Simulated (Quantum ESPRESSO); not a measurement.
## Collinear magnetic orders of CrSBr with Quantum ESPRESSO

Wanted: the moments of CrSBr and the energy of each order that was tried.

Calculated with Quantum ESPRESSO 7.5; PBE with U = 3.5 eV on Cr d (ortho-atomic projectors); plane waves with GBRV 1.5 PBE potentials, no spin-orbit coupling.

### Step 1. Set-up

Symmetry: Pmmn, No. 59, orthorhombic system. The conventional cell has a = 3.540 Å, b = 4.755 Å, c = 8.394 Å, α = 90.00°, β = 90.00°, γ = 90.00°. Nearest to Cr lie 4 S at 2.39 to 2.42 Å and 2 Br at 2.51 Å. Nearest to S lie 4 Cr at 2.39 to 2.42 Å. Br has 2 Cr at 2.51 Å nearest. Farther neighbours and most contacts between anions are not listed.

The cell comes from Materials Project 2023-11-01, a database of computed structures, and need not be the stable phase.

### Step 2. Start 1: ferro ++

The signs are those of the starting moments on the seeded atoms, the atoms that are given a moment.

File pw.in:

```
&CONTROL
  calculation = 'scf'
  prefix = 'pwscf'
  outdir = './tmp'
  pseudo_dir = './pseudo'
  disk_io = 'nowf'
/
&SYSTEM
  ibrav = 0
  celldm(1) = 8
  nat = 6
  ntyp = 3
  ecutwfc = 40
  ecutrho = 280
  nbnd = 40
  occupations = 'smearing'
  smearing = 'fd'
  degauss = 0.00367493
  nspin = 2
  starting_magnetization(1) = 0.2143
  starting_magnetization(2) = 0
  starting_magnetization(3) = 0
/
&ELECTRONS
  conv_thr = 1.2d-08
  electron_maxstep = 150
  mixing_beta = 0.3
/
ATOMIC_SPECIES
Cr     51.9961 cr_pbe_v1.5.uspp.F.UPF
S      32.0600 s_pbe_v1.4.uspp.F.UPF
Br     79.9040 br_pbe_v1.4.uspp.F.UPF
CELL_PARAMETERS alat
   0.8363115576062    0.0000000000000    0.0000000000000
   0.0000000000000    1.1233174237334    0.0000000000000
   0.0000000000000    0.0000000000000    1.9828051400013
ATOMIC_POSITIONS crystal
Cr      0.5000000000    0.0000000000    0.8787434000
Cr      0.0000000000    0.5000000000    0.1212566000
S       0.5000000000    0.5000000000    0.9295014300
S       0.0000000000    0.0000000000    0.0704985700
Br      0.0000000000    0.0000000000    0.6659578600
Br      0.5000000000    0.5000000000    0.3340421400
K_POINTS automatic
6 6 6 0 0 0
HUBBARD {ortho-atomic}
U Cr-3d 3.5000
```

Command:

```console
> OMP_NUM_THREADS=1 mpirun -n 4 pw.x -nk 4 -in pw.in > pw.out
```

The log of the run:

```text
Program PWSCF v.7.5 starts

     Message from routine setup:
     using ibrav=0 with symmetry is DISCOURAGED, use correct ibrav instead

     K-points division:     npool     =       4
     Subspace diagonalization in iterative solution of the eigenvalue problem:

     G-vector sticks info
     --------------------
     sticks:   dense  smooth     PW     G-vecs:    dense   smooth      PW
     Sum        1329     771    233                75421    32697    5423

     Using Slab Decomposition

     bravais-lattice index     =            0
     lattice parameter (alat)  =       8.0000  a.u.
     unit-cell volume          =     953.7193 (a.u.)^3
     number of atoms/cell      =            6
     number of atomic types    =            3
     number of electrons       =        54.00
     number of Kohn-Sham states=           40
     kinetic-energy cutoff     =      40.0000  Ry
     charge density cutoff     =     280.0000  Ry
     scf convergence threshold =      1.2E-08
     mixing beta               =       0.3000
     number of iterations used =            8  plain     mixing
     Exchange-correlation=  SLA  PW   PBX  PBC
                           (   1   4   3   4   0   0   0)
     Hubbard projectors: ortho-atomic
     Hubbard parameters of DFT+U (Dudarev formulation) in eV:
     U(Cr-3d) =  3.5000

     Internal variables: lda_plus_u =T, lda_plus_u_kind = 0

     Internal variables: orbital_resolved =F, hub_pot_fix =F, apply_U = F

     celldm(1)=   8.000000  celldm(2)=   0.000000  celldm(3)=   0.000000
     celldm(4)=   0.000000  celldm(5)=   0.000000  celldm(6)=   0.000000

     crystal axes: (cart. coord. in units of alat)
               a(1) = (   0.836312   0.000000   0.000000 )
               a(2) = (   0.000000   1.123317   0.000000 )
               a(3) = (   0.000000   0.000000   1.982805 )

     reciprocal axes: (cart. coord. in units 2 pi/alat)
               b(1) = (  1.195727  0.000000  0.000000 )
               b(2) = (  0.000000  0.890220  0.000000 )
               b(3) = (  0.000000  0.000000  0.504336 )

     PseudoPot. # 1 for Cr read from file:
     cr_pbe_v1.5.uspp.F.UPF
     Pseudo is Ultrasoft + core correction, Zval = 14.0
     Generated by new atomic code, or converted to UPF format
     Using radial grid of  857 points,  6 beta functions with:
                l(1) =   0
                l(2) =   0
                l(3) =   1
                l(4) =   1
                l(5) =   2
                l(6) =   2
     Q(r) pseudized with  8 coefficients,  rinner =    0.950   0.950   0.950
                                                       0.950   0.950

     PseudoPot. # 2 for S  read from file:
     s_pbe_v1.4.uspp.F.UPF
     Pseudo is Ultrasoft + core correction, Zval =  6.0
     Generated by new atomic code, or converted to UPF format
     Using radial grid of  907 points,  6 beta functions with:
                l(1) =   0
                l(2) =   0
                l(3) =   1
                l(4) =   1
                l(5) =   2
                l(6) =   2
     Q(r) pseudized with  8 coefficients,  rinner =    1.300   1.300   1.300
                                                       1.300   1.300

     PseudoPot. # 3 for Br read from file:
     br_pbe_v1.4.uspp.F.UPF
     Pseudo is Ultrasoft + core correction, Zval =  7.0
     Generated by new atomic code, or converted to UPF format
     Using radial grid of  879 points,  6 beta functions with:
                l(1) =   0
                l(2) =   0
                l(3) =   1
                l(4) =   1
                l(5) =   2
                l(6) =   2
     Q(r) pseudized with  8 coefficients,  rinner =    1.100   1.100   1.100
                                                       1.100   1.100

     atomic species   valence    mass     pseudopotential
     Cr               14.00    51.99610     Cr( 1.00)
     S                 6.00    32.06000     S ( 1.00)
     Br                7.00    79.90400     Br( 1.00)

     Starting magnetic structure
     atomic species   magnetization
     Cr              0.214
     S               0.000
     Br              0.000

      8 Sym. Ops., with inversion, found ( 4 have fractional translation)

   Cartesian axes

     site n.     atom                  positions (alat units)
         1        Cr     tau(   1) = (   0.4181558   0.0000000   1.7423769  )
         2        Cr     tau(   2) = (   0.0000000   0.5616587   0.2404282  )
         3        S      tau(   3) = (   0.4181558   0.5616587   1.8430202  )
         4        S      tau(   4) = (   0.0000000   0.0000000   0.1397849  )
         5        Br     tau(   5) = (   0.0000000   0.0000000   1.3204647  )
         6        Br     tau(   6) = (   0.4181558   0.5616587   0.6623405  )

     number of k points=    64  Fermi-Dirac smearing, width (Ry)=  0.0037
                       cart. coord. in units 2pi/alat
        k(    1) = (   0.0000000   0.0000000   0.0000000), wk =   0.0046296
        k(    2) = (   0.0000000   0.0000000   0.0840560), wk =   0.0092593
        k(    3) = (   0.0000000   0.0000000   0.1681120), wk =   0.0092593
        k(    4) = (   0.0000000   0.0000000  -0.2521680), wk =   0.0046296
        k(    5) = (   0.0000000   0.1483701   0.0000000), wk =   0.0092593
        [... 59 further k-points ...]

     Dense  grid:    75421 G-vectors     FFT dimensions: (  36,  48,  90)

     Smooth grid:    32697 G-vectors     FFT dimensions: (  30,  40,  64)

     Check: negative core charge=   -0.000003
     Generating pointlists ...
     new r_m :   0.2331 (alat units)  1.8651 (a.u.) for type    1
     new r_m :   0.2331 (alat units)  1.8651 (a.u.) for type    2
     new r_m :   0.2450 (alat units)  1.9603 (a.u.) for type    3

     Initial potential from superposition of free atoms

     starting charge      51.9999, renormalised to      54.0000

     negative rho (up, down):  2.435E-03 1.570E-03

     STARTING HUBBARD OCCUPATIONS:

     =================== HUBBARD OCCUPATIONS ===================
     ------------------------ ATOM    1 ------------------------
     Tr[ns(  1)] (up, down, total) =   3.40000  0.00000  3.40000
     Atomic magnetic moment for atom   1 =   3.40000
     [... lines left out ...]
     ------------------------ ATOM    2 ------------------------
     Tr[ns(  2)] (up, down, total) =   3.40000  0.00000  3.40000
     Atomic magnetic moment for atom   2 =   3.40000
     [... lines left out ...]
     Number of occupied Hubbard levels =    6.8000

     Atomic wfc used for Hubbard projectors are orthogonalized

     Starting wfcs are   36 randomized atomic wfcs +    4 random wfcs

     Self-consistent Calculation

     iteration #  1     ecut=    40.00 Ry     beta= 0.30
     Davidson diagonalization with overlap
     ethr =  1.00E-02,  avg # of iterations =  5.4

     =================== HUBBARD OCCUPATIONS ===================
     ------------------------ ATOM    1 ------------------------
     Tr[ns(  1)] (up, down, total) =   3.57922  0.37056  3.94978
     Atomic magnetic moment for atom   1 =   3.20866
     [... lines left out ...]
     ------------------------ ATOM    2 ------------------------
     Tr[ns(  2)] (up, down, total) =   3.57922  0.37056  3.94978
     Atomic magnetic moment for atom   2 =   3.20866
     [... lines left out ...]
     Number of occupied Hubbard levels =    7.8996

     negative rho (up, down):  1.637E-03 2.538E-03

     total energy              =    -492.66381704 Ry
     estimated scf accuracy    <       1.17174617 Ry

     total magnetization       =     6.00 Bohr mag/cell
     absolute magnetization    =     6.94 Bohr mag/cell

     iteration #  2     ecut=    40.00 Ry     beta= 0.30
     Davidson diagonalization with overlap
     ethr =  2.17E-03,  avg # of iterations =  2.1

     negative rho (up, down):  8.634E-04 3.212E-03

     total energy              =    -492.91029826 Ry
     estimated scf accuracy    <       0.09024561 Ry

     total magnetization       =     6.00 Bohr mag/cell
     absolute magnetization    =     7.29 Bohr mag/cell

     iteration #  3     ecut=    40.00 Ry     beta= 0.30
     Davidson diagonalization with overlap
     ethr =  1.67E-04,  avg # of iterations =  6.2

     negative rho (up, down):  0.000E+00 4.759E-03

     total energy              =    -492.93439103 Ry
     estimated scf accuracy    <       0.03132369 Ry

     total magnetization       =     6.00 Bohr mag/cell
     absolute magnetization    =     7.27 Bohr mag/cell

     [... further iterations left out ...]

     iteration # 10     ecut=    40.00 Ry     beta= 0.30
     Davidson diagonalization with overlap
     ethr =  9.54E-09,  avg # of iterations =  2.0

     negative rho (up, down):  0.000E+00 7.863E-03

     total energy              =    -492.94492952 Ry
     estimated scf accuracy    <       0.00000057 Ry

     total magnetization       =     6.00 Bohr mag/cell
     absolute magnetization    =     7.45 Bohr mag/cell

     iteration # 11     ecut=    40.00 Ry     beta= 0.30
     Davidson diagonalization with overlap
     ethr =  1.05E-09,  avg # of iterations =  2.0

     negative rho (up, down):  0.000E+00 7.862E-03

     total energy              =    -492.94493027 Ry
     estimated scf accuracy    <       0.00000018 Ry

     total magnetization       =     6.00 Bohr mag/cell
     absolute magnetization    =     7.45 Bohr mag/cell

     iteration # 12     ecut=    40.00 Ry     beta= 0.30
     Davidson diagonalization with overlap
     ethr =  3.31E-10,  avg # of iterations =  2.0

     negative rho (up, down):  0.000E+00 7.863E-03

     total energy              =    -492.94493063 Ry
     estimated scf accuracy    <       0.00000003 Ry

     total magnetization       =     6.00 Bohr mag/cell
     absolute magnetization    =     7.45 Bohr mag/cell

     iteration # 13     ecut=    40.00 Ry     beta= 0.30
     Davidson diagonalization with overlap
     ethr =  4.96E-11,  avg # of iterations =  2.8

     negative rho (up, down):  0.000E+00 7.864E-03

     Magnetic moment per site  (integrated on atomic sphere of radius R)
     atom   1 (R=0.233)  charge= 11.8204  magn=  2.9524
     atom   2 (R=0.233)  charge= 11.8204  magn=  2.9524
     atom   3 (R=0.233)  charge=  4.1329  magn= -0.2070
     atom   4 (R=0.233)  charge=  4.1329  magn= -0.2070
     atom   5 (R=0.245)  charge=  4.7707  magn= -0.0589
     atom   6 (R=0.245)  charge=  4.7707  magn= -0.0589

     End of self-consistent calculation

     =================== HUBBARD OCCUPATIONS ===================
     ------------------------ ATOM    1 ------------------------
     Tr[ns(  1)] (up, down, total) =   3.84597  0.51144  4.35741
     Atomic magnetic moment for atom   1 =   3.33453
     [... lines left out ...]
     ------------------------ ATOM    2 ------------------------
     Tr[ns(  2)] (up, down, total) =   3.84597  0.51144  4.35741
     Atomic magnetic moment for atom   2 =   3.33453
     [... lines left out ...]
     Number of occupied Hubbard levels =    8.7148

     Number of k-points >= 100: set verbosity='high' to print the bands.

     the Fermi energy is     5.4645 ev

!    total energy              =    -492.94493088 Ry
     estimated scf accuracy    <          5.0E-09 Ry
     smearing contrib. (-TS)   =      -0.00000236 Ry
     internal energy E=F+TS    =    -492.94492852 Ry

     The total energy is F=E-TS. E is the sum of the following terms:
     one-electron contribution =    -395.70214091 Ry
     hartree contribution      =     213.22716416 Ry
     xc contribution           =    -114.39000993 Ry
     ewald contribution        =    -196.33329426 Ry
     Hubbard energy            =       0.25335242 Ry

     total magnetization       =     6.00 Bohr mag/cell
     absolute magnetization    =     7.45 Bohr mag/cell

     convergence has been achieved in  13 iterations

=------------------------------------------------------------------------------=
   JOB DONE.
=------------------------------------------------------------------------------=
```

Wall time 93 s (4 MPI ranks of Intel Xeon 6975P-C (Granite Rapids), shared host); peak memory 1.1 GiB.

Spin moment in the atom's sphere by atom:

```tsv
atom	spin moment in the atom's sphere (μB)
Cr1	2.95
Cr2	2.95
S3	-0.21
S4	-0.21
Br5	-0.06
Br6	-0.06
```

Numbers from this step:

* smearing term TS: 3.21e-5 eV
* magnetization: 6 μB
* absolute magnetization: 7.449 μB
* final state: ferromagnetic

Spin density in the ac plane at fractional y = 0.000, with atoms of Cr and S and Br within 0.2 Å of it.

Values in e/Å³, 24 rows by 14 columns, each cell a mean:
```
 0.0  0.0  0.0  0.0  0.1  0.1  0.3  0.5  0.3  0.1  0.1  0.0  0.0  0.0
 0.0  0.0  0.0  0.1  0.2  0.4  1.0  2.4  0.9  0.4  0.2  0.1  0.0  0.0
 0.0  0.0  0.1  0.2  0.5  1.6  2.9  3.4  2.7  1.3  0.4  0.1  0.0  0.0
 0.0  0.0  0.0  0.1  0.3  0.7  1.6  2.9  1.4  0.6  0.2  0.1  0.0  0.0
 0.0  0.0  0.0  0.0  0.1  0.2  0.5  0.9  0.4  0.1  0.1  0.0  0.0  0.0
 0.0  0.0  0.0  0.0  0.0  0.1  0.1  0.2  0.1  0.1  0.0  0.0  0.0  0.0
 0.0  0.0  0.0  0.0  0.0  0.0  0.0  0.0  0.0  0.0  0.0  0.0  0.0  0.0
-0.1  0.0  0.0  0.0  0.0  0.0  0.0  0.0  0.0  0.0  0.0  0.0  0.0  0.0
 0.0  0.0  0.0  0.0  0.0  0.0  0.0  0.0  0.0  0.0  0.0  0.0  0.0  0.0
 0.0  0.0  0.0  0.0  0.0  0.0  0.0  0.0  0.0  0.0  0.0  0.0  0.0  0.0
 0.0  0.0  0.0  0.0  0.0  0.0  0.0  0.0  0.0  0.0  0.0  0.0  0.0  0.0
 0.0  0.0  0.0  0.0  0.0  0.0  0.0  0.0  0.0  0.0  0.0  0.0  0.0  0.0
 0.0  0.0  0.0  0.0  0.0  0.0  0.0  0.0  0.0  0.0  0.0  0.0  0.0  0.0
 0.0  0.0  0.0  0.0  0.0  0.0  0.0  0.0  0.0  0.0  0.0  0.0  0.0  0.0
 0.0  0.0  0.0  0.0  0.0  0.0  0.0  0.0  0.0  0.0  0.0  0.0  0.0  0.0
 0.0  0.0  0.0  0.0  0.0  0.0  0.0  0.0  0.0  0.0  0.0  0.0  0.0  0.0
 0.0  0.0  0.0  0.0  0.0  0.0  0.0  0.0  0.0  0.0  0.0  0.0  0.0  0.0
 0.0  0.0  0.0  0.0  0.0  0.0  0.0  0.0  0.0  0.0  0.0  0.0  0.0  0.0
 0.0  0.0  0.0  0.0  0.0  0.0  0.0  0.0  0.0  0.0  0.0  0.0  0.0  0.0
 0.0  0.0  0.0  0.0  0.0  0.0  0.0  0.0  0.0  0.0  0.0  0.0  0.0  0.0
 0.0 -0.1 -0.1  0.0  0.0  0.0  0.0  0.0  0.0  0.0  0.0 -0.1 -0.1 -0.1
-0.1  0.0 -0.1 -0.1  0.0  0.0  0.0  0.0  0.0  0.0  0.0 -0.1 -0.1  0.0
-0.1  0.0  0.0  0.0  0.0  0.0  0.0  0.0  0.0  0.0  0.0  0.0  0.0  0.0
-0.1 -0.1  0.0  0.0  0.0  0.1  0.1  0.1  0.1  0.1  0.0  0.0  0.0 -0.1
```
Columns run along a (3.5 Å), rows up along c (8.4 Å). Atoms in or near the plane, at fractional coordinates: Cr at (0.50, 0.88), S at (0.00, 0.07), Br at (0.00, 0.67).

Valence density in the ac plane at fractional y = 0.000, with atoms of Cr and S and Br within 0.2 Å of it. It is the smooth field of the valence electrons, not physical close to the nuclei.

Ten steps, logarithmic in the rise over the least value, from '0' (0 e/Å³) to '9' (13 e/Å³), each cell a mean:
```
44333455433334
22234799864222
11235898985221
11225799974221
33323467643233
44433223223344
34443211123444
74443211123445
53443210123443
44432100012344
33321000001233
11110000000111
00000000000000
00000000000000
00000000000000
00000000000000
00000000000000
00000000000000
21110000000112
33321000001233
44432100012344
44443111123444
44443211123444
44443222223444
```
Columns run along a (3.5 Å), rows up along c (8.4 Å). Atoms in or near the plane, at fractional coordinates: Cr at (0.50, 0.88), S at (0.00, 0.07), Br at (0.00, 0.67).

[end of part 1 of 3]

[Logs and program files are shortened in this print: banners, set-up blocks, solver, clock and traceback lines can be left out without a mark of their own.]

[Logs are printed without paths, hosts, clocks, repeated set-up lines and the standing remarks that a program may print on its own settings, such as how far it seeks lower states.]

[Hosts, paths, dates, database ids (printed as entryN), source tags and the programs' standing remarks are cut or masked in the printed files.]

[Where a cell is said to come from a database of computed structures, the database is the Materials Project.]
